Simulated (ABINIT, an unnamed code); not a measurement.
# A GW chain in ABINIT: Na2H6Pt (Fm-3m), part 3 of 3

How does a plane-wave GW calculation on Na2H6Pt (Fm-3m) run from the first input to the gap?

ABINIT 10.8.3.22 (patched build); LDA and many-body steps on it, plane waves. Known limits of the many-body steps: not at the basis limit; no spin polarisation; d states lean on the start; no spin-orbit coupling; coarse k mesh.

So far. Step 4 (Empty states on the mesh, 2×2×2 mesh, 192 bands): On this mesh the gap is 3.341 eV. The earlier step found 3.300 eV, so this mesh misses an edge. Step 5 (Screening, 2×2×2 mesh, 176 bands, screening to 176.9 eV): Local fields lower ε∞ by 20 %. On a Γ-centred mesh this coarse the value itself is usually too large, while a short band sum pulls it down.

**6. Self-energy, 2×2×2 mesh, 176 bands, screening to 176.9 eV**

The self-energy is evaluated for the states that the input lists, and the levels follow from it, in one-shot runs by the linearised quasiparticle equation.

This step: G0W0 on LDA, plane waves, norm-conserving pseudopotentials.

Contents of run.abi:

```
acell 3*1.0 Angstrom
rprim 
  0.000000000000 3.629315950000 3.629315950000
  3.629315950000 0.000000000000 3.629315950000
  3.629315950000 3.629315950000 0.000000000000
ntypat 3
znucl 11 1 78
natom 9
typat 1 1 2 2 2 2 2 2 3
xred 
  0.750000000000 0.750000000000 0.750000000000
  0.250000000000 0.250000000000 0.250000000000
  0.774464350000 0.774464350000 0.225535650000
  0.225535650000 0.774464350000 0.225535650000
  0.774464350000 0.225535650000 0.225535650000
  0.225535650000 0.225535650000 0.774464350000
  0.774464350000 0.225535650000 0.774464350000
  0.225535650000 0.774464350000 0.774464350000
  0.000000000000 0.000000000000 0.000000000000
pp_dirpath "pseudos"
pseudos "Na.upf, H.upf, Pt.upf"
ecut 38
ngkpt 2 2 2
nshiftk 1
shiftk 0 0 0
kptopt 1
chksymbreak 0
istwfk *1
occopt 1
irdwfk 1
optdriver 4
nband 176
gwcalctyp 0
ecutsigx 38
symsigma 1
nkptgw 3
kptgw 
  0.5000000000 0.0000000000 0.0000000000
  0.5000000000 0.5000000000 0.0000000000
  0.0000000000 0.0000000000 0.0000000000
bdgw 
  20 23
  20 23
  19 24
ecuteps 6.5
irdscr 1
ppmodel 1
indata_prefix "in"
outdata_prefix "out"
tmpdata_prefix "tmp"
```

Started as:

```bash
> abinit run.abi > log
```

Numbers of over 12 decimals in the logs are rounded to 6 here.

Output:

```text
.Version 10.8.3.22 of ABINIT. v10.8.2 released Aug 2026.

 Symmetries : space group Fm -3 m (#225); Bravais cF (face-center cubic)
[... echo of the input left out ...]
== DATASET  1 ==================================================================
-   mpi_nproc: 1, omp_nthreads: -1 (-1 if OMP is not activated)

--- !DatasetInfo
iteration_state: {dtset: 1, }
dimensions: {natom: 9, nkpt: 3, mband: 176, nsppol: 1, nspinor: 1, nspden: 1, mpw: 7239, }
cutoff_energies: {ecut:  38.0, pawecutdg:  -1.0, }
electrons: {nelect:   4.20000000E+01, charge:   0.00000000E+00, occopt:   1.00000000E+00, tsmear:   1.00000000E-02, }

 SIGMA: Calculation of the GW corrections

 Based on a program developped by R.W. Godby, V. Olevano, G. Onida, and L. Reining.
 Incorporated in ABINIT by V. Olevano, G.-M. Rignanese, and M. Torrent.
.Using double precision arithmetic ; gwpc =  8

[... cell and pseudopotentials left out ...]
--------------------------------------------------------------------------------

 ==== K-mesh for the wavefunctions ====
 Number of points in the irreducible wedge :     3
[... list of points left out ...]
 Together with 48 symmetry operations and time-reversal symmetry
 yields     8 points in the full Brillouin Zone.

 ==== Q-mesh for screening function ====
 Number of points in the irreducible wedge :     3
[... list of points left out ...]
 Together with 48 symmetry operations and time-reversal symmetry
 yields     8 points in the full Brillouin Zone.

 vcoul_init : cutoff-mode = AUXILIARY_FUNCTION
 q-points for optical limit:   1
     1)      0.000010    0.000020    0.000030
 setmesh: FFT mesh size selected  =    54x   54x   54
          total number of points  =       157464

 Number of electrons calculated from density =   42.0000; Expected =   42.0000
 average of density, n =  0.065095
 r_s =    1.5421
 omega_plasma =   24.6110 [eV]

 === KS Band Gaps ===
  >>>> For spin  1
   Minimum direct gap =   4.1149 [eV], located at k-point      :   0.5000  0.5000  0.0000
   Fundamental gap    =   3.3410 [eV], Top of valence bands at :   0.5000  0.0000  0.0000
                                       Bottom of conduction at :   0.5000  0.5000  0.0000
 SIGMA fundamental parameters:
 PLASMON POLE MODEL  1
 number of plane-waves for SigmaX                 7239
 number of plane-waves for SigmaC and W            531
 number of plane-waves for wavefunctions          7239
 number of bands                                   176
 number of independent spin polarizations            1
 number of spinorial components                      1
 number of k-points in IBZ                           3
 number of q-points in IBZ                           3
 number of symmetry operations                      48
 number of k-points in BZ                            8
 number of q-points in BZ                            8
 number of frequencies for dSigma/dE                 9
 frequency step for dSigma/dE [eV]                0.25
 number of omega for Sigma on real axis              0
 max omega for Sigma on real axis  [eV]           0.00
 zcut for avoiding poles [eV]                     0.10

 EPSILON^-1 parameters (SCR file):
 dimension of the eps^-1 matrix on file            531
 dimension of the eps^-1 matrix used               531
 number of plane-waves for wavefunctions          7239
 number of bands                                   176
 number of q-points in IBZ                           3
 number of frequencies                               2
 number of real frequencies                          1
 number of imag frequencies                          1

 matrix elements of self-energy operator (all in [eV])

 Perturbative Calculation

--- !SelfEnergy_ee
iteration_state: {dtset: 1, }
kpoint     : [   0.500,    0.000,    0.000, ]
spin       : 1
KS_gap     :    5.659
QP_gap     :    8.083
Delta_QP_KS:    2.424
data: !SigmaeeData |
     Band     E0 <VxcDFT>   SigX SigC(E0)      Z dSigC/dE  Sig(E)    E-E0       E
       20   0.268 -12.043 -14.985   1.664   0.816  -0.225 -13.086  -1.043  -0.775
       21   0.268 -12.043 -14.985   1.664   0.816  -0.225 -13.086  -1.043  -0.775
       22   5.927 -13.071  -8.494  -2.908   0.827  -0.209 -11.691   1.381   7.308
       23   5.927 -13.071  -8.494  -2.908   0.827  -0.209 -11.691   1.381   7.308

--- !SelfEnergy_ee
iteration_state: {dtset: 1, }
kpoint     : [   0.500,    0.500,    0.000, ]
spin       : 1
KS_gap     :    4.115
QP_gap     :    6.452
Delta_QP_KS:    2.337
data: !SigmaeeData |
     Band     E0 <VxcDFT>   SigX SigC(E0)      Z dSigC/dE  Sig(E)    E-E0       E
       20  -0.506 -11.507 -14.575   1.735   0.815  -0.227 -12.594  -1.087  -1.593
       21  -0.506 -11.507 -14.575   1.735   0.815  -0.227 -12.594  -1.087  -1.593
       22   3.609 -12.084  -7.961  -2.625   0.835  -0.198 -10.834   1.250   4.859
       23   6.972 -10.590  -5.865  -3.160   0.845  -0.184  -9.268   1.322   8.294

--- !SelfEnergy_ee
iteration_state: {dtset: 1, }
kpoint     : [   0.000,    0.000,    0.000, ]
spin       : 1
KS_gap     :    5.839
QP_gap     :    8.162
Delta_QP_KS:    2.323
data: !SigmaeeData |
     Band     E0 <VxcDFT>   SigX SigC(E0)      Z dSigC/dE  Sig(E)    E-E0       E
       19   0.071 -11.809 -14.794   1.673   0.814  -0.228 -12.878  -1.069  -0.997
       20   0.071 -11.809 -14.794   1.673   0.814  -0.228 -12.878  -1.069  -0.997
       21   0.071 -11.809 -14.794   1.673   0.814  -0.228 -12.878  -1.069  -0.997
       22   5.910  -9.452  -4.524  -3.439   0.843  -0.186  -8.197   1.255   7.165
       23   7.578 -14.647  -9.643  -3.147   0.818  -0.222 -13.128   1.519   9.098
       24   7.578 -14.647  -9.643  -3.147   0.818  -0.222 -13.128   1.519   9.098

 New Fermi energy :        7.503046E-02 Ha ,    2.041683E+00 eV

 === QP Band Gaps ===
  >>>> For spin  1
   Minimum direct gap =   6.4519 [eV], located at k-point      :   0.5000  0.5000  0.0000
   Fundamental gap    =   5.6341 [eV], Top of valence bands at :   0.5000  0.0000  0.0000
                                       Bottom of conduction at :   0.5000  0.5000  0.0000

== END DATASET(S) ==============================================================
================================================================================

 -outvars: echo values of variables after computation  --------
           etotal      0.0000000000E+00
            nband         176
             nkpt           3
          spgroup         225
 [... the other variables as echoed above ...]

 Calculation completed.
```

Numbers from this step:

```
G0W0 gap on the points computed              : 5.634 eV
starting gap on the mesh                     : 3.341 eV
k of the valence top                         : 0.5, 0, 0
k of the conduction bottom                   : 0.5, 0.5, 0
Z at the valence top                         : 0.816
Z at the conduction bottom                   : 0.835
least direct G0W0 gap on the computed points : 6.452 eV
```

The gap on the mesh goes from 3.34 eV to 5.63 eV, a correction of +2.29 eV. The start differs from the 3.30 eV found before because the two sample other k points.

Limits: finite bands, cutoff and mesh; no spin polarisation; d states lean on the start; no spin-orbit coupling; coarse k mesh. v1 is the top filled band, c1 the lowest empty one. The levels before and after the correction (eV, zero at the valence-band top of each column):

```
           conduction bottom  valence top
Kohn-Sham               3.34         0.00
     G0W0               5.63         0.00
```

```
                       level  energy (eV)
Kohn-Sham    (0.5 0 0) v2-v1        0.000
Kohn-Sham    (0.5 0 0) c1-c2        5.659
Kohn-Sham  (0.5 0.5 0) v2-v1       -0.774
Kohn-Sham     (0.5 0.5 0) c1        3.341
Kohn-Sham     (0.5 0.5 0) c2        6.704
     G0W0    (0.5 0 0) v2-v1        0.000
     G0W0    (0.5 0 0) c1-c2        8.083
     G0W0  (0.5 0.5 0) v2-v1       -0.818
     G0W0     (0.5 0.5 0) c1        5.634
     G0W0     (0.5 0.5 0) c2        9.069
```

**8. Outcome**

| Quantity | Value |
| --- | --- |
| LDA gap | 3.28 eV, indirect |
| G0W0 gap on the mesh | 5.63 eV |
| G0W0 gap over the zone (rigid shift) | 5.58 eV |
| GW settings | 2×2×2 mesh, 176 bands, screening to 176.9 eV, Godby-Needs plasmon pole |
| known limits | not at the basis limit; no spin polarisation; d states lean on the start; no spin-orbit coupling; coarse k mesh |

**Reading.** G0W0 moves the gap on the mesh from 3.34 eV to 5.63 eV (+2.29 eV), with Z of 0.82 and 0.83 at the edges. The mesh misses the band edges by 0.06 eV in all; a rigid shift gives 5.58 eV for the zone. Local fields lower the RPA ε∞ on this mesh from 5.12 to 4.12; a Γ-centred mesh this coarse tends to raise both, most where the direct gap is narrow, while a short band sum lowers them. Bands and cutoff are finite, so the gap is not at the basis limit. The miss can reach some tenths of an eV and take either sign; the mesh is an error of its own. A denser mesh or path gives a starting gap of 3.28 eV: the GW mesh misses a band edge, so its gaps are not the fundamental one. The 2×2×2 mesh is coarse for this cell, which bears on the long-range parts of exchange and screening. The runs have no spin polarisation. For a closed low-spin shell that is the natural state; where a d or f shell is open it is a constraint, and the gap is then not the crystal's own. With d states at the gap, one-shot GW leans hard on its start. The many-body steps are scalar-relativistic: spin-orbit coupling is not in them.

[Paths, hosts, dates, memory and timing lines, banners, echoed tables and standing remarks are left out of the program output.]

[Logs are printed without paths, hosts, clocks, repeated set-up lines and the standing remarks that a program may print on its own settings, such as how far it seeks lower states.]

[Runs of the session that timed out or met a known fault of the program may be left out.]

[Hosts, paths, dates, database ids (printed as entryN), source tags and the programs' standing remarks are cut or masked in the printed files.]

[G0W0 gaps are taken among the corrected bands and points alone; a level outside them can change the order at an edge.]

[Where the unnamed code stands beside ABINIT at settings called matched, ABINIT's density can come from a denser mesh and the files from another edition; pairs whose starting gaps differed by over 0.03 eV were left out, so agreement reads better than it is.]
